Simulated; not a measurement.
**SrHfO3 (Pm-3m): relaxing the cell for a phonon run**

Wanted: the relaxed cell of SrHfO3 (Pm-3m).

Program: an electronic-structure code. Level of theory: DFT PBEsol, scalar-relativistic, plane waves, PAW; PAW set soft_1. Results are calculated unless marked as measured.

Report form: the programs' logs are mostly left out.

## 1. The structure

The structure is cubic, space group Pm-3m (No. 221). Conventional cell: a = 4.114 Å, b = 4.114 Å, c = 4.114 Å, α = 90.00°, β = 90.00°, γ = 90.00°. Sr has 12 O at 2.91 Å nearest. Nearest to Hf lie 6 O at 2.06 Å. Nearest to O lie 2 Hf at 2.06 Å and 4 Sr at 2.91 Å. Farther neighbours and most contacts between anions are not listed.

## 2. Probe on a coarse mesh

First a cheap look: the gap decides the mesh and the occupations, the pressure tells how far the cell has to move.

The input, input.yaml:

```yaml
crystal:
  lattice:
    - [4.1138, 0.0, 0.0]
    - [0.0, 4.1138, 0.0]
    - [0.0, 0.0, 4.1138]
  atoms:
    - { symbol: Sr, position: [0.5, 0.5, 0.5] }
    - { symbol: Hf, position: [0.0, 0.0, 0.0] }
    - { symbol: O, position: [0.5, 0.0, 0.0] }
    - { symbol: O, position: [0.0, 0.5, 0.0] }
    - { symbol: O, position: [0.0, 0.0, 0.5] }
kpoints:
  mp_grid: { grid: [4, 4, 4] }
hamiltonian:
  xc: pbesol
  pseudopotentials: { kind: paw, paw: { folder: soft_1 }, xc_functional: pbe }
scf:
  occupations: { method: gaussian, width: 0.1 }
output:
  forces: true
  stress: true
  eigenvalues: true
```

Command:

```sh
> dft run input.yaml --threads 4 --pin off --max-ram 10240MiB --backend cpu --events-out ev --progress --plain --runs-dir out
```

The job ended after 0.84 s (4 threads of Arm Neoverse V1, shared host; peak memory 0.35 GiB; 2.5 s of CPU time).

A gap read on the k-mesh alone can miss the band edges.

This step gave:

```
pressure           : -0.8985 GPa
gap on the k-mesh  : 3.709 eV
volume per atom    : 13.92 Å³
direct gap on mesh : 3.895 eV
```

The coarse mesh shows a gap of 3.71 eV and a pressure of -0.9 GPa.

## 3. Relaxation

Harmonic phonons are second derivatives at a point where the forces vanish, and they are wanted at zero stress, so atoms and cell are relaxed first.

input.yaml, the sections that differ from step 2:

```yaml
kpoints:
  mp_grid: { grid: [6, 6, 6] }
scf:
  occupations: { method: gaussian, width: 0.02 }
output:
  forces: true
  stress: true
  eigenvalues: true
  write_density: true
  write_potential: true
  elf: true
  volumetric_format: npy
relax:
  adjacent_minimum: "off"
  f_tol: 0.005
  max_steps: 80
  cell: { stress_tol: 0.05 }
# crystal, hamiltonian: as in step 2
```

It took 4.5 s on 4 threads; peak memory 0.41 GiB.

Step by step:

| step | energy less that of the first step (eV) | largest force component (eV/Å) | pressure (GPa) | volume (Å³) |
| --- | --- | --- | --- | --- |
| 1 | 0.0000 | 0.0000 | -0.93 | 69.62 |
| 2 | -0.0021 | 0.0000 | 0.35 | 69.11 |
| 3 | -0.0019 | 0.0000 | 0.00 | 69.25 |
| 4* | -0.0010 | 0.0000 | -0.03 | 69.25 |

Relaxation steps marked * repeat the geometry before them on a plane-wave basis chosen anew for their cell, so energy and pressure can jump there.

Forces are held to the 48 operations that the run works with; a distortion that breaks them can't arise in this run.

```
conventional cell, symmetrised  before  after  change
                         a (Å)   4.114  4.106  -0.2 %
                         b (Å)   4.114  4.106  -0.2 %
                         c (Å)   4.114  4.106  -0.2 %
              volume (Å³/atom)   13.92  13.85  -0.5 %
```

Final coordinates:

```cif
data_structure
_symmetry_space_group_name_H-M 'P 1'
_symmetry_Int_Tables_number 1
_cell_length_a 4.1065
_cell_length_b 4.1065
_cell_length_c 4.1065
_cell_angle_alpha 90.000
_cell_angle_beta 90.000
_cell_angle_gamma 90.000
_cell_volume 69.25
loop_
_atom_site_label
_atom_site_type_symbol
_atom_site_fract_x
_atom_site_fract_y
_atom_site_fract_z
_atom_site_occupancy
Sr1 Sr 0.50000 0.50000 0.50000 1
Hf2 Hf 0.00000 0.00000 0.00000 1
O3 O 0.50000 0.00000 0.00000 1
O4 O 0.00000 0.50000 0.00000 1
O5 O 0.00000 0.00000 0.50000 1
```

Numbers from this step:

| Property | Result |
| --- | --- |
| pressure | -0.02692 GPa |
| gap on the k-mesh | 3.723 eV |
| volume per atom | 13.85 Å³ |
| direct gap on mesh | 3.900 eV |

ELF in the ac plane at fractional y = 0.000, with atoms of Hf and O within 0.2 Å of it. It is the smooth field of the valence electrons, not physical close to the nuclei.

Ten even steps from '_' (0.02) to '@' (0.85), each cell a mean:
```
@@@@##::++@@##**%%@@--==@@@@
@@%%++..==%%@@@@@@%%::::##@@
==--..__::**%%%%##++..__::==
----::....::==++==::__..::--
@@%%##==..__....____::++%%@@
%%@@@@##::__________==##@@%%
--##@@%%--________..++%%@@**
**%%@@##--________..==%%@@##
@@@@%%++..__________::**%%@@
++++--::__..----::....::==++
--::..__::++##%%##==..__..::
%%##--..--%%@@@@@@##::..++##
@@@@##::++@@%%##@@%%----%%@@
@@@@%%--++@@**--%%@@--==@@@@
```
Columns run along a (4.1 Å), rows up along c (4.1 Å). Atoms in or near the plane, at fractional coordinates: Hf at (0.00, 0.00), O at (0.50, 0.00), O at (0.00, 0.50).

Valence density in the ac plane at fractional y = 0.000, with atoms of Hf and O within 0.2 Å of it. It is the smooth field of the valence electrons, not physical close to the nuclei.

Values in e/Å³, 14 rows by 14 columns, each cell a mean:
```
35 19  4  1  1  2  5  6  4  2  1  1  8 24
11  6  1  1  1  1  2  3  2  1  0  1  3  8
 1  1  0  0  0  0  1  1  0  0  0  0  1  1
 1  1  0  0  0  0  0  0  0  0  0  0  0  1
 2  1  1  0  0  0  0  0  0  0  0  0  1  2
 5  3  1  0  0  0  0  0  0  0  0  0  2  4
 8  5  2  0  0  0  0  0  0  0  0  1  3  6
 7  4  1  0  0  0  0  0  0  0  0  1  2  5
 3  2  1  0  0  0  0  0  0  0  0  0  1  2
 1  1  0  0  0  0  0  0  0  0  0  0  1  1
 1  1  0  0  0  0  0  0  0  0  0  0  1  1
 5  3  1  0  0  1  1  2  1  1  0  0  1  4
28 15  3  1  1  2  4  5  3  1  1  1  6 19
51 28  5  1  1  3  7  8  5  2  1  1 11 35
```
Columns run along a (4.1 Å), rows up along c (4.1 Å). Atoms in or near the plane, at fractional coordinates: Hf at (0.00, 0.00), O at (0.50, 0.00), O at (0.00, 0.50).

Electrostatic potential energy in the ac plane at fractional y = 0.000, with atoms of Hf and O within 0.2 Å of it. With pseudopotentials it is smooth inside the atoms' cores, unlike the true potential.

Ten even steps from '0' (-31 eV) to '9' (15 eV), each cell a mean:
```
42257400157423
22368743588622
44689999999864
77899999999987
46999999999985
02799999999951
00599999999930
01699999999940
35999999999974
78999999999987
55789999999865
22579965798632
32258510267422
53257300047424
```
Columns run along a (4.1 Å; values clipped at the 3rd and 97th percentile), rows up along c (4.1 Å). Atoms in or near the plane, at fractional coordinates: Hf at (0.00, 0.00), O at (0.50, 0.00), O at (0.00, 0.50).

In this step the volume went from 13.92 to 13.85 Å³/atom.

## 4. Tight relaxation

Phonons need a cell at rest on their own settings, so the relaxation is repeated with tight tolerances on forces and stress, using the mesh and the filling of the phonon run that follows.

The input, input.yaml:

```yaml
crystal:
  lattice:
    - [4.1064708423, 0.0, 0.0]
    - [0.0, 4.1064708423, 0.0]
    - [0.0, 0.0, 4.1064708423]
  atoms:
    - { symbol: Sr, position: [0.5, 0.5, 0.5] }
    - { symbol: Hf, position: [0.0, 0.0, 0.0] }
    - { symbol: O, position: [0.5, 0.0, 0.0] }
    - { symbol: O, position: [0.0, 0.5, 0.0] }
    - { symbol: O, position: [0.0, 0.0, 0.5] }
kpoints:
  mp_grid: { grid: [8, 8, 8] }
hamiltonian:
  xc: pbesol
  pseudopotentials: { kind: paw, paw: { folder: soft_1 }, xc_functional: pbe }
scf:
  occupations: { method: fixed }
output:
  forces: true
  stress: true
  eigenvalues: true
relax:
  adjacent_minimum: "off"
  f_tol: 0.001
  max_steps: 60
  cell: { stress_tol: 0.01 }
```

Wall time 5.7 s (4 threads); peak memory 0.43 GiB.

Little changed from the start: no atom moved by 0.005 Å and no cell edge by 0.1 %.

Numbers from this step:

* pressure: -6.74e-4 GPa
* gap on the k-mesh: 3.724 eV

The forces vanish by symmetry and the pressure is -0.001 GPa, within the tolerances set. The cell now holds 13.85 Å³/atom.

## 5. Summary of results

```
space group after relaxation (within 0.01 Å) : Pm-3m
lattice constant a                           : 4.106 Å
lattice constant b                           : 4.106 Å
lattice constant c                           : 4.106 Å
volume per atom                              : 13.8 Å³
gap on the k-mesh                            : 3.72 eV
```

What this shows: The forces vanish by symmetry and the pressure is -0.001 GPa, within the tolerances set. The cell now holds 13.85 Å³/atom. The relaxation keeps the symmetry of its start, so it says nothing on stability against lower symmetry. Spin-orbit coupling is left out, which can matter for the heavy elements here. The PAW files were made for PBE and serve the other functionals too.

[Logs are printed without paths, hosts, clocks, repeated set-up lines and the standing remarks that a program may print on its own settings, such as how far it seeks lower states.]

[Hosts, paths, dates, database ids (printed as entryN), source tags and the programs' standing remarks are cut or masked in the printed files.]
